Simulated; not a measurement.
## Starting-point dependence of the GW gap of AgSbO3 (Fd-3m)

Aim: G0W0 for AgSbO3 (Fd-3m) on several starting functionals, at one mesh, band count and screening cutoff.

Calculated with an electronic-structure code; G0W0 on several functionals, plane waves, PAW.

In doubt: one-shot GW on d or f shells is unsure, so the values of those runs are not to be relied on; masses and optical values from hybrid runs of this build are listed as unsure (steps 3, 4), which bears on the screening that GW takes from such a start.

## (1) The starting structure

The structure is cubic, space group Fd-3m (No. 227). The conventional cell has a = 10.244 Å, b = 10.244 Å, c = 10.244 Å, α = 90.00°, β = 90.00°, γ = 90.00°. Ag has 6 O at 2.56 Å nearest. Nearest to Sb lie 6 O at 1.96 Å. Nearest to O lie 2 Sb at 1.96 Å and 2 Ag at 2.56 Å. Farther neighbours and most contacts between anions are not listed.

The cell and positions come from the Crystallography Open Database and are kept as given unless a step says otherwise. Spin-orbit coupling is left out unless a step names it. The default PAW set here is soft_2. Its files were made with PBE.

## (2) G0W0 on LDA

Now the one-shot GW correction: screening in the RPA, then the self-energy of the levels asked for.

This step: G0W0 on LDA, plane waves, PAW.

input.yaml reads:

```yaml
crystal:
  lattice:
    - [0.0, 5.12212, 5.12212]
    - [5.12212, 0.0, 5.12212]
    - [5.12212, 5.12212, 0.0]
  atoms:
    - { symbol: Ag, position: [0.125, 0.125, 0.125] }
    - { symbol: Ag, position: [0.625, 0.125, 0.125] }
    - { symbol: Ag, position: [0.125, 0.125, 0.625] }
    - { symbol: Ag, position: [0.125, 0.625, 0.125] }
    - { symbol: Sb, position: [0.625, 0.625, 0.625] }
    - { symbol: Sb, position: [0.125, 0.625, 0.625] }
    - { symbol: Sb, position: [0.625, 0.625, 0.125] }
    - { symbol: Sb, position: [0.625, 0.125, 0.625] }
    - { symbol: O, position: [0.551006, 0.948994, 0.948994] }
    - { symbol: O, position: [0.698994, 0.301006, 0.698994] }
    - { symbol: O, position: [0.948994, 0.551006, 0.551006] }
    - { symbol: O, position: [0.301006, 0.698994, 0.301006] }
    - { symbol: O, position: [0.948994, 0.551006, 0.948994] }
    - { symbol: O, position: [0.698994, 0.698994, 0.301006] }
    - { symbol: O, position: [0.551006, 0.948994, 0.551006] }
    - { symbol: O, position: [0.301006, 0.301006, 0.698994] }
    - { symbol: O, position: [0.698994, 0.301006, 0.301006] }
    - { symbol: O, position: [0.948994, 0.948994, 0.551006] }
    - { symbol: O, position: [0.301006, 0.698994, 0.698994] }
    - { symbol: O, position: [0.551006, 0.551006, 0.948994] }
kpoints:
  mp_grid: { grid: [2, 2, 2] }
hamiltonian:
  xc: lda
scf:
  occupations: { method: fixed }
gw:
  n_empty_bands: 420
  ecut_chi: 78
  qp_bands: [v4, c4]
  qp_kpoints: band_edges
  screening: { model: contour_deformation }
```

Started as:

```sh
$ dft run input.yaml --threads 24 --pin off --max-ram 82944MiB --backend cuda --events-out ev --progress --plain --runs-dir out --devices 1 --max-vram 78GiB
```

Numbers of over 12 decimals in the logs are rounded to 6 here.

The log of the run:

```text
GPUs: using 1 of 1 available (devices: 1).
Engine: dft, aarch64-unknown-linux-gnu
Pseudopotentials: kind: paw
Pseudopotential: Ag, paw, valence charge 19, recommended cutoff 420 eV (normal), Ag.paw
Pseudopotential: Sb, paw, valence charge 15, recommended cutoff 420 eV (normal), Sb.paw
Pseudopotential: O, paw, valence charge 6, recommended cutoff 420 eV (normal), O.paw
Functional definition: SPW92
  exchange = slater_x
  correlation = pw_c
[...]
Crystal: 20 atoms, lattice volume = 268.769 Å³
Basis set: ecut = 420 eV, 5209 PW (Γ)
Bands: 125, of which v1, the nominal top of the filled ones, is band 104 counted from 1 (103 counted from 0)
Symmetry: 48 space group operations
Space group: Fd-3m (ITA 227), of the structure as read, at distance tolerance 6.5e-5 Å
k-points: 3 of 8
Non-local potential: Ag, projectors of the file, l = 0: 3, l = 1: 2, l = 2: 2, l = 3: 1
Non-local potential: Sb, projectors of the file, l = 0: 2, l = 1: 2, l = 2: 2, l = 3: 2
Non-local potential: O, projectors of the file, l = 0: 2, l = 1: 2, l = 2: 1
PAW form: soft (Blöchl's): semilocal exchange-correlation on the pseudo side does not see the compensation charge
PAW frozen core: Ag, regenerated for the run's functional, and the local potential with it (the file was generated under x = pbe(κ = 0.804, μ = 0.219515), c = pbe(β = 0.066725))
PAW frozen core: Sb, regenerated for the run's functional, and the local potential with it (the file was generated under x = pbe(κ = 0.804, μ = 0.219515), c = pbe(β = 0.066725))
PAW frozen core: O, regenerated for the run's functional, and the local potential with it (the file was generated under x = pbe(κ = 0.804, μ = 0.219515), c = pbe(β = 0.066725))
PAW one-centre angular grid: Ag, 590 points (default); XC on 64 Gauss nodes
PAW one-centre angular grid: Sb, 590 points (default); XC on 64 Gauss nodes
PAW one-centre angular grid: O, 110 points (default); XC on 64 Gauss nodes
Initial density: superposition of atomic densities (neutral atoms: chi_scale 0, normalization atom), corrected by the library's trained network
Initial wavefunctions: pseudopotential atomic-orbital guess
[...]
Functional: x = slater, c = lda
SCF iter   1: F=—  HF=-61827.770398 eV  |F-HF|=—  |Δ(HF+E_count)|=         —  Δρ=1.69e-2  dr2=6.41e-1  ethr=1.77e-3  ⟨swp⟩=4.0  Hψ=1318  notcnv=0  defer=57
preconditioner: auto → Resta (q_TF=auto, 2.614 Å⁻¹)  ε∞=4.0  [insulator: Δε(μ)=0.229 eV  Ē_g=17.418 eV  n_scr=64 (ndim 8)  ℏωp=30.0 eV  f_vac=0.075  ε∞_Penn≈4.0]
SCF iter   2: F=—  HF=-61827.585874 eV  |F-HF|=—  |Δ(HF+E_count)|=   1.85e-1  Δρ=4.12e-3  dr2=2.02e-2  ethr=3.08e-4  ⟨swp⟩=2.0  Hψ=593  notcnv=0  defer=57
SCF iter   3: F=—  HF=-61827.579214 eV  |F-HF|=—  |Δ(HF+E_count)|=   6.66e-3  Δρ=1.92e-3  dr2=5.02e-3  ethr=9.71e-6  ⟨swp⟩=2.0  Hψ=605  notcnv=0  defer=57
SCF iter   4: F=—  HF=-61827.577373 eV  |F-HF|=—  |Δ(HF+E_count)|=   1.84e-3  Δρ=2.94e-4  dr2=2.13e-4  ethr=2.41e-6  ⟨swp⟩=3.0  Hψ=636  notcnv=0  defer=57
SCF iter   5: F=—  HF=-61827.577335 eV  |F-HF|=—  |Δ(HF+E_count)|=   3.80e-5  Δρ=1.23e-4  dr2=3.38e-5  ethr=1.02e-7  ⟨swp⟩=2.0  Hψ=634  notcnv=0  defer=40
SCF iter   6: F=—  HF=-61827.577334 eV  |F-HF|=—  |Δ(HF+E_count)|=   1.50e-6  Δρ=3.35e-5  dr2=3.51e-6  ethr=1.62e-8  ⟨swp⟩=2.0  Hψ=634  notcnv=0  defer=40
SCF iter   7: F=—  HF=-61827.577334 eV  |F-HF|=—  |Δ(HF+E_count)|=   4.79e-7  Δρ=7.01e-6  dr2=1.61e-7  ethr=1.69e-9  ⟨swp⟩=2.0  Hψ=399  notcnv=0  defer=40
SCF iter   8: F=-61827.577334 eV  HF=-61827.577334 eV  |F-HF|=2.47e-10  |Δ(HF+E_count)|=   3.13e-8  Δρ=1.19e-6  dr2=3.58e-9  ethr=4.81e-11  ⟨swp⟩=11.3  Hψ=1479  notcnv=0
SCF 1 converged in 8 iterations: F = -61827.577334 eV  dr2 = 3.58e-9
  greatest PAW one-centre occupation: 1.002 electrons in one spin orbital (limit 2), on the Ag atom at site 2 (counted from 0), in its partial waves of l = 0
[...]
NSCF: frozen V_eff on 3 k-points
[...]
SCF converged after 8 iterations
[...]
k-point 2: bands = ["-79.6181", "-79.6181", "-79.6180", "-79.6180", "-43.3677", "-43.3677", "-43.3645", "-43.3645", "-43.1333", "-43.1333", "-43.1325", "-43.1325", "-43.1322", "-43.1322", "-43.1314", "-43.1314", "-19.6905", "-19.6905", "-19.6252", "-19.6252", "-19.6225", "-19.6225", "-19.5570", "-19.5570", "-19.3804", "-19.3804", "-19.3642", "-19.3642", "-19.3557", "-19.3557", "-19.3504", "-19.3504", "-19.3441", "- [...]
--- G₀W₀: contour deformation, 8 samples at zero and on the imaginary axis and 2 off it, 8 q-points, 420 empty bands' worth ---
  eigenvalues of the whole cell's RPA ε∞ on this k-mesh (on a slab, of 1 + 4πα/V) = 5.1997, 5.1997, 5.1997; static W/v taken at q = 0 is 0.192320
  gw.qp_kpoints: band_edges: 3 of 3 stored k-points solved, in 1 pass; an edge of the gap read off the rows below is read off those points alone
    ik  band        ε_KS         Σx   Σc(E_QP)       V_xc       Z   E_QP_lin       E_QP  E_QP is
     0   101      9.2500   -32.4237     5.2353   -26.7111  0.7369     8.7659     8.7727  root
     0   102      9.3574   -32.0031     5.4521   -26.0744  0.7363     8.8747     8.8809  root
     0   103      9.3574   -32.0031     5.4521   -26.0744  0.7363     8.8747     8.8809  root
     0   104      9.3574   -32.0031     5.4521   -26.0744  0.7363     8.8747     8.8809  root
     0   105      9.7209   -14.6273    -3.2733   -18.9446  0.8011    10.7807    10.7649  root
     0   106     12.0854    -4.8603    -3.8230    -9.2958  0.8116    12.7048    12.6979  root
     0   107     12.2230   -13.3232    -3.7901   -18.4614  0.7903    13.6104    13.5710  root
     0   108     14.4469   -11.0926    -4.7116   -17.1663  0.7764    15.8685    15.8090  root
     1   101      9.2078   -32.2095     5.2678   -26.4727  0.7360     8.7322     8.7389  root
     1   102      9.2493   -32.4641     5.3689   -26.5941  0.7354     8.7405     8.7481  root
     1   103      9.2493   -32.4641     5.3689   -26.5941  0.7354     8.7405     8.7481  root
     1   104      9.3529   -31.6999     5.4192   -25.8316  0.7364     8.8984     8.9038  root
     1   105     11.8397   -12.8380    -3.5277   -17.5138  0.7907    13.0129    12.9878  root
     1   106     12.0369   -13.6708    -3.1728   -17.8919  0.7810    13.1065    13.0853  root
     1   107     12.7303   -12.2500    -3.7592   -17.2589  0.7861    14.0143    13.9801  root
     1   108     13.5611   -15.2698    -4.1173   -21.0596  0.7786    15.3110    15.2336  root
     2   101      9.1709   -31.5938     5.3398   -25.7998  0.7344     8.7104     8.7167  root
     2   102      9.1709   -31.5938     5.3398   -25.7998  0.7344     8.7104     8.7167  root
     2   103      9.3027   -32.1796     5.3348   -26.3786  0.7366     8.8306     8.8366  root
     2   104      9.3027   -32.1796     5.3348   -26.3786  0.7366     8.8306     8.8366  root
     2   105     12.1894   -12.9705    -3.3979   -17.4508  0.7840    13.2955    13.2718  root
     2   106     12.1894   -12.9705    -3.3979   -17.4508  0.7840    13.2955    13.2718  root
     2   107     13.0422   -14.5674    -3.9633   -20.0717  0.7825    14.6420    14.5831  root
     2   108     13.0422   -14.5674    -3.9633   -20.0717  0.7825    14.6420    14.5831  root
```

The job ended after 3 s (1 × NVIDIA GB200 (shared by 2 runs) with 24 threads of Arm Neoverse V2, shared host; peak memory 1.6 GiB; 6.5 s of CPU time).

The column dr2 measures how far the density is from self-consistency, as an energy; F and HF (Harris–Foulkes) agree once it is small.

This step gave:

- bands summed: 524
- RPA ε∞ on this mesh (eigenvalues): 5.200, 5.200, 5.200
- plane waves in the screening matrix: 411
- q-points in the mesh: 8
- G0W0 gap on the mesh: 1.861 eV
- k of the valence top: 0, 0, -0.5
- k of the conduction bottom: 0, 0, 0
- starting gap on the mesh: 0.3636 eV
- Z at the valence top: 0.7364
- Z at the conduction bottom: 0.8011
- least direct G0W0 gap on the computed points: 1.884 eV

The gap on the mesh goes from 0.36 eV to 1.86 eV, a correction of +1.50 eV. Between the two edge states, bare exchange in place of the xc potential would open the gap by 10.19 eV, and correlation takes back 8.69 eV.

## (3) G0W0 on HSE06

The same correction from a different start measures what one shot leaves open.

This step: G0W0 on HSE06, plane waves, PAW.

Edit input.yaml of step 2 so:

```diff
@@ -29,3 +29,3 @@
 hamiltonian:
-  xc: lda
+  xc: hse06
 scf:
```

The log of the run:

```text
GPUs: using 1 of 1 available (devices: 1).
[...]
davidson cushion auto → on  (no smearing: the cushion is to keep the highest requested band from converging to the state above it; pin scf.eigensolver.cushion to override)
[...]
Crystal: 20 atoms, lattice volume = 268.769 Å³
Basis set: ecut = 420 eV, 5209 PW (Γ)
Bands: 125, of which v1, the nominal top of the filled ones, is band 104 counted from 1 (103 counted from 0)
Symmetry: 48 space group operations
[...]
k-points: 3 of 8
[...]
SCF iter   1: F=—  HF=-63098.181537 eV  |F-HF|=—  |Δ(HF+E_count)|=         —  Δρ=3.01e-3  dr2=2.82e-2  ethr=1.77e-3  ⟨swp⟩=9.0  Hψ=1622  notcnv=0
[...]
SCF iter   2: F=—  HF=-63098.179469 eV  |F-HF|=—  |Δ(HF+E_count)|=   2.07e-3  Δρ=1.69e-3  dr2=5.11e-3  ethr=1.36e-5  ⟨swp⟩=5.0  Hψ=1155  notcnv=0
[...]
SCF iter   5: F=-63098.179357 eV  HF=-63098.179350 eV  |F-HF|=7.52e-6  |Δ(HF+E_count)|=   7.38e-5  Δρ=5.89e-5  dr2=3.57e-6  ethr=1.72e-9  ⟨swp⟩=3.3  Hψ=1901  notcnv=0
SCF 1 stopped early in 5 iterations: F = -63098.179357 eV  dr2 = 3.57e-6
[...]
Exchange kernel: α = 0.2500, screened, ω = 0.2079 Å⁻¹, Wigner–Seitz truncation, v(0) = 1008.8621 eV·Å³, q-mesh 2×2×2, nearest image of the exchange supercell L = 14.49 Å, pair-density grid 32×32×32, without the augmentation charges, whose exchange is taken in its separable form by FFT convolution over the k-point mesh (sized by the pseudopotential files, 40×40×40 at the most), smooth part of the exact exchange by density-matrix convolution in up to 1.99 GiB of GPU memory as planned if the GPU has room (build and FFT work areas not counted)
Frozen-core exchange: fock
[...]
hybrid outer 1: dexx = +9.912e-2 eV, tail = 4.09e-4 eV
[...]
SCF 3 converged in 4 iterations: F = -63126.728515 eV  dr2 = 3.88e-8
[...]
hybrid outer 2: dexx = +4.248e-6 eV, tail = 1.93e-7 eV, Δε = 3.49e-3 eV (about 1.09e-4 eV left of the loop's levels)
[...]
guard bands above this table: 12 of the run's 125 bands. The solve was not asked for them (output.publish_guard_bands: true or output.eigenvalues: true publishes all)
[...]
0   101      8.3619   -31.9864     4.6010   -27.5118  0.7944     8.4882     8.4884  root
     0   102      8.4201   -31.6637     4.8319   -26.9870  0.7915     8.5750     8.5753  root
     0   103      8.4201   -31.6637     4.8319   -26.9870  0.7915     8.5750     8.5753  root
     0   104      8.4201   -31.6637     4.8319   -26.9870  0.7915     8.5750     8.5753  root
     0   105     10.6502   -12.8829    -3.3076   -16.9180  0.8468    11.3813    11.3779  root
     0   106     12.9198    -4.3482    -3.5332    -8.0183  0.8533    13.0569    13.0567  root
     0   107     13.3378   -12.3932    -3.5531   -16.8646  0.8365    14.2633    14.2561  root
     0   108     15.8080   -10.2987    -4.2243   -15.3505  0.8259    16.6438    16.6355  root
[...]
2   105     13.1148   -10.9397    -3.2890   -14.9039  0.8347    13.7940    13.7900  root
     2   106     13.1148   -10.9397    -3.2890   -14.9039  0.8347    13.7940    13.7900  root
     2   107     14.2415   -13.9896    -3.6492   -18.7702  0.8290    15.3851    15.3730  root
     2   108     14.2415   -13.9896    -3.6492   -18.7702  0.8290    15.3851    15.3730  root
```

The job ended after 15 s (1 × NVIDIA GB200 (shared by 2 runs) with 24 threads; peak memory 2 GiB; 82 s of CPU time).

Numbers from this step:

| Item | Value |
| --- | --- |
| bands summed | 524 |
| RPA ε∞ on this mesh (eigenvalues) | 3.569, 3.569, 3.569 |
| plane waves in the screening matrix | 411 |
| q-points in the mesh | 8 |
| G0W0 gap on the mesh | 2.771 eV |
| k of the valence top | 0, 0, -0.5 |
| k of the conduction bottom | 0, 0, 0 |
| starting gap on the mesh | 2.218 eV |
| Z at the valence top | 0.7913 |
| Z at the conduction bottom | 0.8468 |
| least direct G0W0 gap on the computed points | 2.803 eV |

Against the run with 2×2×2 mesh, 420 empty bands, screening to 78 eV on LDA, the gap moves by +0.91 eV, while the start moved by +1.85 eV.

## (4) G0W0 on PBE0

This step: G0W0 on PBE0, plane waves, PAW.

Edit input.yaml of step 3 so:

```diff
@@ -29,3 +29,3 @@
 hamiltonian:
-  xc: hse06
+  xc: pbe0
 scf:
```

The log of the run:

```text
GPUs: using 1 of 1 available (devices: 1).
[...]
Crystal: 20 atoms, lattice volume = 268.769 Å³
Basis set: ecut = 420 eV, 5209 PW (Γ)
Bands: 125, of which v1, the nominal top of the filled ones, is band 104 counted from 1 (103 counted from 0)
Symmetry: 48 space group operations
[...]
k-points: 3 of 8
[...]
0   106     13.2428    -4.3494    -3.4347    -7.6992  0.8637    13.1580    13.1579  root
     0   107     13.7086   -12.3812    -3.4518   -16.4823  0.8471    14.3607    14.3579  root
     0   108     16.1865   -10.2496    -4.0944   -14.9207  0.8383    16.7660    16.7631  root
[...]
2   105     13.4723   -10.9061    -3.1917   -14.5146  0.8459    13.8902    13.8891  root
     2   106     13.4723   -10.9061    -3.1917   -14.5146  0.8459    13.8902    13.8891  root
     2   107     14.6159   -13.9738    -3.5388   -18.3821  0.8398    15.4908    15.4854  root
     2   108     14.6159   -13.9738    -3.5388   -18.3821  0.8398    15.4908    15.4854  root
```

Wall time 18 s (1 × NVIDIA GB200 (shared by 2 runs) with 24 threads); peak memory 2.1 GiB; 83 s of CPU time.

This step gave:

```yaml
bands_summed: 524
rpa_eps_infinity_on_this_mesh_eigenvalues: 3.366, 3.366, 3.366
plane_waves_in_the_screening_matrix: 411
g0w0_gap_on_the_mesh: 3.006 eV
k_of_the_valence_top: 0, 0, -0.5
k_of_the_conduction_bottom: 0, 0, 0
starting_gap_on_the_mesh: 2.954 eV
least_direct_g0w0_gap_on_the_computed_points: 3.039 eV
```

Against the run with 2×2×2 mesh, 420 empty bands, screening to 78 eV on HSE06, the gap moves by +0.23 eV, while the start moved by +0.74 eV.

## (5) Side by side

All on the 2×2×2 mesh with 420 empty bands and screening to 78 eV. Times are wall times on 1 × NVIDIA GB200 (shared by 2 runs) with 24 threads of Arm Neoverse V2, shared host, good to a factor of about two.

```csv
start,starting gap (eV),shift (eV),G0W0 gap (eV),RPA ε∞ (harmonic mean),"Z (valence, conduction)",time
LDA,0.36,+1.50,1.86,5.20,"0.74, 0.80",3 s
HSE06,2.22,+0.55,2.77,3.57,"0.79, 0.85",15 s
PBE0,2.95,+0.05,3.01,3.37,"0.80, 0.86",18 s
```

How the two edges are built up, in eV (the quasiparticle level is the starting level plus Σx plus Σc less Vxc):

```csv
run,edge,start,Σx,Σc,Vxc,Z,QP
LDA,valence top,9.35,-31.70,5.42,-25.83,0.74,8.90
LDA,conduction bottom,9.72,-14.63,-3.27,-18.94,0.80,10.76
HSE06,valence top,8.43,-31.40,4.82,-26.76,0.79,8.61
HSE06,conduction bottom,10.65,-12.88,-3.31,-16.92,0.85,11.38
PBE0,valence top,8.03,-31.38,4.67,-27.14,0.80,8.46
PBE0,conduction bottom,10.98,-12.88,-3.23,-16.58,0.86,11.46
```

For a hybrid start, Vxc holds its share of exact exchange.

## (6) What came out

| Item | Value |
| --- | --- |
| G0W0@LDA | 1.86 eV (start 0.36 eV) |
| G0W0@HSE06 | 2.77 eV (start 2.22 eV) |
| G0W0@PBE0 | 3.01 eV (start 2.95 eV) |
| known limits | not at the basis limit; d shell near the gap, gap tends to lie low; no spin-orbit coupling; coarse k mesh |

What this shows: The starting gaps span 2.59 eV and the G0W0 gaps 1.14 eV. Between LDA and PBE0, 1.14 eV of the 2.59 eV survives, 44 %. The smallest correction, +0.05 eV, is on PBE0, the start nearest to reproducing itself. Bands and cutoff are finite, so the gap is not at the basis limit. The miss can reach some tenths of an eV and take either sign; the mesh is an error of its own. The 2×2×2 mesh is coarse for this cell (its supercell is 14 Å along the shortest edge). The RPA ε∞ on it, from the LDA start, is 5.20; such meshes misread the long-range screening, most where the gap is narrow. The program warns that the mesh is coarse for exact exchange, which bears on the hybrid start's gap. A d shell, filled or nearly so, lies near the gap. One-shot GW converges very slowly in bands there, not always from below, and on a semilocal start the gap tends to come out low; starts rich in exact exchange can overshoot instead. The many-body steps are scalar-relativistic: spin-orbit coupling is not in them.

[Paths, hosts, dates, memory and timing lines, banners, echoed tables and standing remarks are left out of the program output.]

[Logs are printed without paths, hosts, clocks, repeated set-up lines and the standing remarks that a program may print on its own settings, such as how far it seeks lower states.]

[Runs of the session that timed out or met a known fault of the program may be left out.]

[Cells called generated may have been cut or substituted from an entry of the Crystallography Open Database or the Materials Project.]

[Hosts, paths, dates, database ids (printed as entryN), source tags and the programs' standing remarks are cut or masked in the printed files.]
